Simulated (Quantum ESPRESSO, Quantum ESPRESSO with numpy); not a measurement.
**Strain and the band edges of ScF3**

Wanted: volume and shear deformation potentials of ScF3, with elastic constants from the same runs. The cell was relaxed beforehand at this level; its volume lies 3.1 % under that of the starting entry.

Main program and level: Quantum ESPRESSO 7.5; DFT LDA, scalar-relativistic, plane waves, PseudoDojo norm-conserving pseudopotentials.

Most raw output is cut from this account.

## Step 1: The structure

Symmetry: Pm-3m, No. 221, cubic system. The conventional cell has a = 3.970 Å, b = 3.970 Å, c = 3.970 Å, α = 90.00°, β = 90.00°, γ = 90.00°. Nearest to Sc lie 6 F at 1.99 Å. Nearest to F lie 2 Sc at 1.99 Å. Farther neighbours and most contacts between anions are not listed.

Structure file:

```cif
data_structure
_symmetry_space_group_name_H-M 'P 1'
_symmetry_Int_Tables_number 1
_cell_length_a 3.9703
_cell_length_b 3.9703
_cell_length_c 3.9703
_cell_angle_alpha 90.000
_cell_angle_beta 90.000
_cell_angle_gamma 90.000
_cell_volume 62.58
loop_
_atom_site_label
_atom_site_type_symbol
_atom_site_fract_x
_atom_site_fract_y
_atom_site_fract_z
_atom_site_occupancy
Sc1 Sc 0.00000 0.00000 0.00000 1
F2 F 0.50000 0.00000 0.00000 1
F3 F 0.00000 0.50000 0.00000 1
F4 F 0.00000 0.00000 0.50000 1
```

## Step 2: Ground state

The self-consistent density of the unstrained cell, on which its band runs build.

scf.in reads:

```
&CONTROL
  calculation = 'scf'
  prefix      = 'x'
  outdir      = './tmp'
  pseudo_dir  = './pseudo'
  tprnfor     = .true.
  tstress     = .true.
/
&SYSTEM
  ibrav       = 0
  nat         = 4
  ntyp        = 2
  ecutwfc     = 84.0
  occupations = 'fixed'
  nbnd        = 18
/
&ELECTRONS
  conv_thr         = 1.0d-12
  mixing_beta      = 0.7
  electron_maxstep = 100
/
ATOMIC_SPECIES
 Sc     44.9559  Sc.upf
 F      18.9984  F.upf
CELL_PARAMETERS angstrom
     3.970288020    0.000000000    0.000000000
     0.000000000    3.970288020    0.000000000
     0.000000000    0.000000000    3.970288020
ATOMIC_POSITIONS crystal
 Sc     0.000000000   0.000000000   0.000000000
 F      0.500000000   0.000000000   0.000000000
 F      0.000000000   0.500000000   0.000000000
 F      0.000000000   0.000000000   0.500000000
K_POINTS automatic
 6 6 6 0 0 0
```

Started as:

```console
$ OMP_NUM_THREADS=1 mpirun -n 4 pw.x -nk 4 -in scf.in > scf.out
```

Run time: 13 s. Hardware: 4 MPI ranks of Intel Xeon Platinum 8559C (Emerald Rapids), shared host; peak memory 0.1 GiB; 53 s of CPU time.

Numbers from this step:

* free energy: -3331.2975 eV
* energy per atom: -832.8244 eV
* volume per atom: 15.65 Å³
* pressure: -0.01100 GPa
* gap on the ground-state mesh: 6.397 eV

At this level the gap is 6.40 eV on the k-mesh of the self-consistent run, which can miss the band edges.

## Step 3: Effective masses

Central differences along 13 directions give the curvature at each extremum. Two step lengths are used, which the caption names.

bands.in reads:

```
&CONTROL
  verbosity = 'high'
  calculation = 'bands'
  prefix      = 'x'
  outdir      = './tmp'
  pseudo_dir  = './pseudo'
/
&SYSTEM
  nbnd = 26
  ibrav       = 0
  nat         = 4
  ntyp        = 2
  ecutwfc     = 84.0
  occupations = 'fixed'
/
&ELECTRONS
  diago_full_acc = .true.
  diago_thr_init = 1.0d-9
  conv_thr         = 1.0d-12
  mixing_beta      = 0.7
  electron_maxstep = 100
/
ATOMIC_SPECIES
 Sc     44.9559  Sc.upf
 F      18.9984  F.upf
CELL_PARAMETERS angstrom
     3.970288020    0.000000000    0.000000000
     0.000000000    3.970288020    0.000000000
     0.000000000    0.000000000    3.970288020
ATOMIC_POSITIONS crystal
 Sc     0.000000000   0.000000000   0.000000000
 F      0.500000000   0.000000000   0.000000000
 F      0.000000000   0.500000000   0.000000000
 F      0.000000000   0.000000000   0.500000000
K_POINTS crystal
 159
   0.000000000  0.000000000  0.000000000 1
   0.005055128  0.000000000  0.000000000 1
   0.000000000  0.005055128  0.000000000 1
   0.000000000  0.000000000  0.005055128 1
   0.003574515  0.003574515  0.000000000 1
   0.003574515 -0.003574515  0.000000000 1
   0.003574515  0.000000000  0.003574515 1
   0.003574515  0.000000000 -0.003574515 1
      [... 151 more points cut here ...]
```

Started as:

```console
$ OMP_NUM_THREADS=1 mpirun -n 4 pw.x -nk 4 -in bands.in > bands.out
```

It took 38 s on 4 MPI ranks; peak memory 0.09 GiB; 2.6 min of CPU time.

This step gave:

| Property | Result |
| --- | --- |
| gap | 6.397 eV |
| least direct gap at the extrema | 6.952 eV |

Principal masses from central differences at 0.008 and 0.03 1/Å; none where several bands meet, where no mass tensor could be fitted or where the gap at the point is too small for a parabola; 0.04 and 0.08 1/Å away from Γ, extrapolated to zero step, since the plane-wave count jumps with k. Band extrema:

| band | point | k1 | k2 | k3 | valleys in the zone | degeneracy | E - E_VBM (eV) | direct gap there (eV) | m1 (m_e) | m2 (m_e) | m3 (m_e) | DOS mass of one valley (m_e) | conductivity mass (m_e) | non-parabolicity (1/eV) |
| --- | --- | --- | --- | --- | --- | --- | --- | --- | --- | --- | --- | --- | --- | --- |
| conduction | Γ | 0 | 0 | 0 | 1 | 3 | 6.397 | 6.952 | - | - | - | - | - | - |
| valence | R | -0.5 | -0.5 | -0.5 | 1 | 3 | 0 | 8.15 | - | - | - | - | - | - |
| valence | Γ | 0 | 0 | 0 | 1 | 3 | -0.5543 | 6.952 | - | - | - | - | - | - |

The refined gap is 6.397 eV, within a few meV of the value on the ground-state mesh. The valence top is threefold here, which spin–orbit coupling would split.

## Step 4: Ground state of the strained cell: uniform, +1 %

Uniform scaling of the cell gives the volume potentials and the stiffness against it.

The cell differs from the one that the last finished run ended in (a 3.970 → 4.010 Å, b 3.970 → 4.010 Å, c 3.970 → 4.010 Å).

Edit scf.in of step 2 so:

```diff
@@ -17,3 +17,3 @@
 &ELECTRONS
-  conv_thr         = 1.0d-12
+  conv_thr         = 1.0d-10
   mixing_beta      = 0.7
@@ -25,5 +25,5 @@
 CELL_PARAMETERS angstrom
-     3.970288020    0.000000000    0.000000000
-     0.000000000    3.970288020    0.000000000
-     0.000000000    0.000000000    3.970288020
+     4.009990900    0.000000000    0.000000000
+     0.000000000    4.009990900    0.000000000
+     0.000000000    0.000000000    4.009990900
 ATOMIC_POSITIONS crystal
@@ -34,2 +34,2 @@
 K_POINTS automatic
- 6 6 6 0 0 0
+ 4 4 4 0 0 0
```

Started as:

```console
$ OMP_NUM_THREADS=1 mpirun -n 4 pw.x -nk 4 -in scf.in > scf.out
```

Elapsed: 8.5 s, on 4 MPI ranks; peak memory 0.22 GiB; 33 s of CPU time.

A gap read on the k-mesh alone can miss the band edges.

## Step 5: Strained cell: uniform, +1 %

The levels at the band extrema in this cell.

bands.in reads:

```
&CONTROL
  verbosity = 'high'
  calculation = 'bands'
  prefix      = 'x'
  outdir      = './tmp'
  pseudo_dir  = './pseudo'
/
&SYSTEM
  nbnd = 25
  ibrav       = 0
  nat         = 4
  ntyp        = 2
  ecutwfc     = 84.0
  occupations = 'fixed'
/
&ELECTRONS
  diago_full_acc = .true.
  diago_thr_init = 1.0d-9
  conv_thr         = 1.0d-10
  mixing_beta      = 0.7
  electron_maxstep = 100
/
ATOMIC_SPECIES
 Sc     44.9559  Sc.upf
 F      18.9984  F.upf
CELL_PARAMETERS angstrom
     4.009990900    0.000000000    0.000000000
     0.000000000    4.009990900    0.000000000
     0.000000000    0.000000000    4.009990900
ATOMIC_POSITIONS crystal
 Sc     0.000000000   0.000000000   0.000000000
 F      0.500000000   0.000000000   0.000000000
 F      0.000000000   0.500000000   0.000000000
 F      0.000000000   0.000000000   0.500000000
K_POINTS crystal
 2
   0.000000000  0.000000000  0.000000000 1
   0.500000000  0.500000000  0.500000000 1
```

Started as:

```console
$ OMP_NUM_THREADS=1 mpirun -n 4 pw.x -nk 4 -in bands.in > bands.out
```

Wall time 2.1 s (4 MPI ranks); peak memory 0.22 GiB; 7.7 s of CPU time.

From the highest filled level of the list; bands 1 to 16 are filled. Levels at the listed points:

| k1 | k2 | k3 | band 14 (eV) | band 15 (eV) | band 16 (eV) | band 17 (eV) | band 18 (eV) | band 19 (eV) |
| --- | --- | --- | --- | --- | --- | --- | --- | --- |
| 0 | 0 | 0 | -0.55 | -0.55 | -0.55 | 6.245 | 6.245 | 6.245 |
| 0.5 | 0.5 | 0.5 | 0 | 0 | 0 | 7.897 | 7.897 | 7.897 |

## Step 6: Ground state of the strained cell: uniform, -1 %

The same strain reversed: the difference of the two runs gives the linear term.

The cell differs from the one that the last finished run ended in (a 4.010 → 3.931 Å, b 4.010 → 3.931 Å, c 4.010 → 3.931 Å).

Edit scf.in of step 4 so:

```diff
@@ -25,5 +25,5 @@
 CELL_PARAMETERS angstrom
-     4.009990900    0.000000000    0.000000000
-     0.000000000    4.009990900    0.000000000
-     0.000000000    0.000000000    4.009990900
+     3.930585140    0.000000000    0.000000000
+     0.000000000    3.930585140    0.000000000
+     0.000000000    0.000000000    3.930585140
 ATOMIC_POSITIONS crystal
```

Started as:

```console
$ OMP_NUM_THREADS=1 mpirun -n 4 pw.x -nk 4 -in scf.in > scf.out
```

Elapsed: 6.8 s, on 4 MPI ranks; peak memory 0.22 GiB; 27 s of CPU time.

The run ends at a pressure of 3.44 GPa.

## Step 7: Strained cell: uniform, -1 %

Edit bands.in of step 5 so:

```diff
@@ -26,5 +26,5 @@
 CELL_PARAMETERS angstrom
-     4.009990900    0.000000000    0.000000000
-     0.000000000    4.009990900    0.000000000
-     0.000000000    0.000000000    4.009990900
+     3.930585140    0.000000000    0.000000000
+     0.000000000    3.930585140    0.000000000
+     0.000000000    0.000000000    3.930585140
 ATOMIC_POSITIONS crystal
```

Started as:

```console
$ OMP_NUM_THREADS=1 mpirun -n 4 pw.x -nk 4 -in bands.in > bands.out
```

It took 2.2 s on 4 MPI ranks; peak memory 0.22 GiB; 7.8 s of CPU time.

From the highest filled level of the list; bands 1 to 16 are filled. Levels at the listed points:

| k1 | k2 | k3 | band 14 (eV) | band 15 (eV) | band 16 (eV) | band 17 (eV) | band 18 (eV) | band 19 (eV) |
| --- | --- | --- | --- | --- | --- | --- | --- | --- |
| 0 | 0 | 0 | -0.5552 | -0.5552 | -0.5552 | 6.545 | 6.545 | 6.545 |
| 0.5 | 0.5 | 0.5 | 0 | 0 | 0 | 8.406 | 8.406 | 8.406 |

## Step 8: Ground state of the strained cell: along z, +1 %

A stretch along z lowers the symmetry: it can split degenerate edges and shift valleys on the z axis against those on x and y.

The cell differs from the one that the last finished run ended in (a 3.931 → 3.970 Å, b 3.931 → 3.970 Å, c 3.931 → 4.010 Å).

Edit scf.in of step 6 so:

```diff
@@ -25,5 +25,5 @@
 CELL_PARAMETERS angstrom
-     3.930585140    0.000000000    0.000000000
-     0.000000000    3.930585140    0.000000000
-     0.000000000    0.000000000    3.930585140
+     3.970288020    0.000000000    0.000000000
+     0.000000000    3.970288020    0.000000000
+     0.000000000    0.000000000    4.009990900
 ATOMIC_POSITIONS crystal
```

Started as:

```console
$ OMP_NUM_THREADS=1 mpirun -n 4 pw.x -nk 4 -in scf.in > scf.out
```

The job ended after 13 s (4 MPI ranks; peak memory 0.22 GiB; 50 s of CPU time).

The run ends at a pressure of -1.02 GPa.

## Step 9: Strained cell: along z, +1 %

Edit bands.in of step 7 so:

```diff
@@ -26,5 +26,5 @@
 CELL_PARAMETERS angstrom
-     3.930585140    0.000000000    0.000000000
-     0.000000000    3.930585140    0.000000000
-     0.000000000    0.000000000    3.930585140
+     3.970288020    0.000000000    0.000000000
+     0.000000000    3.970288020    0.000000000
+     0.000000000    0.000000000    4.009990900
 ATOMIC_POSITIONS crystal
```

Started as:

```console
$ OMP_NUM_THREADS=1 mpirun -n 4 pw.x -nk 4 -in bands.in > bands.out
```

It took 2.3 s on 4 MPI ranks; peak memory 0.22 GiB; 8.3 s of CPU time.

From the highest filled level of the list; bands 1 to 16 are filled. Levels at the listed points:

| k1 | k2 | k3 | band 14 (eV) | band 15 (eV) | band 16 (eV) | band 17 (eV) | band 18 (eV) | band 19 (eV) |
| --- | --- | --- | --- | --- | --- | --- | --- | --- |
| 0 | 0 | 0 | -0.5718 | -0.5334 | -0.5334 | 6.324 | 6.329 | 6.329 |
| 0.5 | 0.5 | 0.5 | -0.0516 | 0 | 0 | 8.034 | 8.034 | 8.071 |

## Step 10: Ground state of the strained cell: along z, -1 %

The cell differs from the one that the last finished run ended in (c 4.010 → 3.931 Å).

Edit scf.in of step 8 so:

```diff
@@ -27,3 +27,3 @@
      0.000000000    3.970288020    0.000000000
-     0.000000000    0.000000000    4.009990900
+     0.000000000    0.000000000    3.930585140
 ATOMIC_POSITIONS crystal
```

Started as:

```console
$ OMP_NUM_THREADS=1 mpirun -n 4 pw.x -nk 4 -in scf.in > scf.out
```

It took 12 s on 4 MPI ranks; peak memory 0.22 GiB; 48 s of CPU time.

The run ends at a pressure of 1.12 GPa.

## Step 11: Strained cell: along z, -1 %

Edit bands.in of step 9 so:

```diff
@@ -28,3 +28,3 @@
      0.000000000    3.970288020    0.000000000
-     0.000000000    0.000000000    4.009990900
+     0.000000000    0.000000000    3.930585140
 ATOMIC_POSITIONS crystal
```

Started as:

```console
$ OMP_NUM_THREADS=1 mpirun -n 4 pw.x -nk 4 -in bands.in > bands.out
```

Elapsed: 2.1 s, on 4 MPI ranks; peak memory 0.22 GiB.

From the highest filled level of the list; bands 1 to 16 are filled. Levels at the listed points:

| k1 | k2 | k3 | band 14 (eV) | band 15 (eV) | band 16 (eV) | band 17 (eV) | band 18 (eV) | band 19 (eV) |
| --- | --- | --- | --- | --- | --- | --- | --- | --- |
| 0 | 0 | 0 | -0.5844 | -0.5689 | -0.5689 | 6.411 | 6.411 | 6.416 |
| 0.5 | 0.5 | 0.5 | -0.0482 | -0.0482 | 0 | 8.175 | 8.214 | 8.214 |

## Step 12: Ground state of the strained cell: shear along [111], +1 %

A shear along [111] gives the trigonal potential and C44.

The cell differs from the one that the last finished run ended in (c 3.931 → 3.971 Å, α 90.0 → 88.8°, β 90.0 → 88.8°, γ 90.0 → 88.8°).

Edit scf.in of step 10 so:

```diff
@@ -25,5 +25,5 @@
 CELL_PARAMETERS angstrom
-     3.970288020    0.000000000    0.000000000
-     0.000000000    3.970288020    0.000000000
-     0.000000000    0.000000000    3.930585140
+     3.970288020    0.039702880    0.039702880
+     0.039702880    3.970288020    0.039702880
+     0.039702880    0.039702880    3.970288020
 ATOMIC_POSITIONS crystal
```

Started as:

```console
$ OMP_NUM_THREADS=1 mpirun -n 4 pw.x -nk 4 -in scf.in > scf.out
```

Run time: 7.4 s. Hardware: 4 MPI ranks; peak memory 0.22 GiB; 29 s of CPU time.

The run ends at a pressure of -0.01 GPa.

## Step 13: Strained cell: shear along [111], +1 %

Edit bands.in of step 11 so:

```diff
@@ -26,5 +26,5 @@
 CELL_PARAMETERS angstrom
-     3.970288020    0.000000000    0.000000000
-     0.000000000    3.970288020    0.000000000
-     0.000000000    0.000000000    3.930585140
+     3.970288020    0.039702880    0.039702880
+     0.039702880    3.970288020    0.039702880
+     0.039702880    0.039702880    3.970288020
 ATOMIC_POSITIONS crystal
```

Started as:

```console
$ OMP_NUM_THREADS=1 mpirun -n 4 pw.x -nk 4 -in bands.in > bands.out
```

Wall time 2 s (4 MPI ranks); peak memory 0.22 GiB; 7.4 s of CPU time.

From the highest filled level of the list; bands 1 to 16 are filled. Levels at the listed points:

| k1 | k2 | k3 | band 14 (eV) | band 15 (eV) | band 16 (eV) | band 17 (eV) | band 18 (eV) | band 19 (eV) |
| --- | --- | --- | --- | --- | --- | --- | --- | --- |
| 0 | 0 | 0 | -0.5568 | -0.5135 | -0.5135 | 6.385 | 6.386 | 6.386 |
| 0.5 | 0.5 | 0.5 | -0.0024 | 0 | 0 | 8.125 | 8.125 | 8.168 |

## Step 14: Ground state of the strained cell: shear along [111], -1 %

The cell differs from the one that the last finished run ended in (α 88.8 → 91.1°, β 88.8 → 91.1°, γ 88.8 → 91.1°).

Edit scf.in of step 12 so:

```diff
@@ -25,5 +25,5 @@
 CELL_PARAMETERS angstrom
-     3.970288020    0.039702880    0.039702880
-     0.039702880    3.970288020    0.039702880
-     0.039702880    0.039702880    3.970288020
+     3.970288020   -0.039702880   -0.039702880
+    -0.039702880    3.970288020   -0.039702880
+    -0.039702880   -0.039702880    3.970288020
 ATOMIC_POSITIONS crystal
```

Started as:

```console
$ OMP_NUM_THREADS=1 mpirun -n 4 pw.x -nk 4 -in scf.in > scf.out
```

It took 8.4 s on 4 MPI ranks; peak memory 0.22 GiB; 33 s of CPU time.

The run ends at a pressure of -0.01 GPa.

## Step 15: Strained cell: shear along [111], -1 %

Edit bands.in of step 13 so:

```diff
@@ -26,5 +26,5 @@
 CELL_PARAMETERS angstrom
-     3.970288020    0.039702880    0.039702880
-     0.039702880    3.970288020    0.039702880
-     0.039702880    0.039702880    3.970288020
+     3.970288020   -0.039702880   -0.039702880
+    -0.039702880    3.970288020   -0.039702880
+    -0.039702880   -0.039702880    3.970288020
 ATOMIC_POSITIONS crystal
```

Started as:

```console
$ OMP_NUM_THREADS=1 mpirun -n 4 pw.x -nk 4 -in bands.in > bands.out
```

Wall time 1.9 s (4 MPI ranks); peak memory 0.22 GiB; 6.8 s of CPU time.

From the highest filled level of the list; bands 1 to 16 are filled. Levels at the listed points:

| k1 | k2 | k3 | band 14 (eV) | band 15 (eV) | band 16 (eV) | band 17 (eV) | band 18 (eV) | band 19 (eV) |
| --- | --- | --- | --- | --- | --- | --- | --- | --- |
| 0 | 0 | 0 | -0.5338 | -0.5338 | -0.5101 | 6.377 | 6.389 | 6.389 |
| 0.5 | 0.5 | 0.5 | -0.0019 | -0.0019 | 0 | 8.11 | 8.153 | 8.153 |

## Step 16: Deformation potentials

Levels of different cells share no zero. Differences between bands need none; single edges are taken against the potential at the nuclei and a deep semicore band.

This step: DFT LDA, scalar-relativistic, plane waves, PseudoDojo norm-conserving pseudopotentials (Quantum ESPRESSO with numpy post-processing).

This step gave:

* bulk modulus: 107.2 GPa
* conduction volume potential: 1.804 eV, from the deepest semicore band
* valence volume potential: 6.817 eV, from the deepest semicore band
* C11: 282.4 GPa
* C12: 19.4 GPa
* C44: 18 GPa
* effective acoustic potentials: 1.8 eV, electrons, as the scattering model takes them: the volume part, with a shear part where a uniaxial potential or b and d were obtained; below cubic symmetry the r.m.s. over the strain directions that were run, each counted once
* volume deformation potential of the gap: -5.013 eV, dE_gap/dlnV
* pressure coefficient of the gap: 46.8 meV/GPa

Central differences at +-0.01; hydro per unit volume strain; trig: xy = yz = xz; mean over a degenerate set; potential at the nuclei: smooth potential under a Gaussian of 0.2 Å, mean over atoms; neither reference gives absolute potentials. Deformation, by row:

| strain | band | point | kx (Å⁻¹) | ky (Å⁻¹) | kz (Å⁻¹) | dE/d(strain), from the electrostatic potential at the nuclei (eV) | the same from the deepest semicore band (eV) | lowest branch less the mean (eV) | highest branch less the mean (eV) |
| --- | --- | --- | --- | --- | --- | --- | --- | --- | --- |
| hydro | conduction | Γ | 0 | 0 | 0 | -3.109 | 1.804 | 0 | 0 |
| hydro | valence | R | -0.791 | -0.791 | -0.791 | 1.904 | 6.817 | 0 | 0 |
| zz | conduction | Γ | 0 | 0 | 0 | -3.107 | 1.809 | -0.338 | 0.169 |
| zz | valence | R | -0.791 | -0.791 | -0.791 | 1.904 | 6.82 | -3.327 | 1.664 |
| trig | conduction | Γ | 0 | 0 | 0 | -0.004 | -0.009 | -0.21 | 0.406 |
| trig | valence | R | -0.791 | -0.791 | -0.791 | 0.006 | 0.002 | -0.146 | 0.073 |

One per cent more volume, by uniform scaling, moves the gap of 6.40 eV by -50 meV.

## Step 17: What came out

- bulk modulus: 107.2 GPa
- conduction volume potential: 1.804 eV, from the deepest semicore band
- valence volume potential: 6.817 eV, from the deepest semicore band
- C11: 282.4 GPa
- C12: 19.4 GPa
- C44: 18 GPa
- effective acoustic potentials: 1.8 eV, electrons, as the scattering model takes them: the volume part, with a shear part where a uniaxial potential or b and d were obtained; below cubic symmetry the r.m.s. over the strain directions that were run, each counted once
- volume deformation potential of the gap: -5.013 eV, dE_gap/dlnV
- pressure coefficient of the gap: 46.8 meV/GPa

**Reading.** The gap changes by -5.01 eV per unit of uniform volume strain, and by 47 meV per GPa of hydrostatic pressure. Uniform shrinking of the cell opens the gap. Differences between bands need no reference. Shifts of a single edge depend on the reference, and neither one used here is absolute. Without spin–orbit coupling the valence top is threefold; the coupling would split off one band and change the heavy-hole masses.

[Launcher and loader lines and one remark on files are left out of these logs.]

[Logs are printed without paths, hosts, clocks, repeated set-up lines and the standing remarks that a program may print on its own settings, such as how far it seeks lower states.]

[Hosts, paths, dates, database ids (printed as entryN), source tags and the programs' standing remarks are cut or masked in the printed files.]
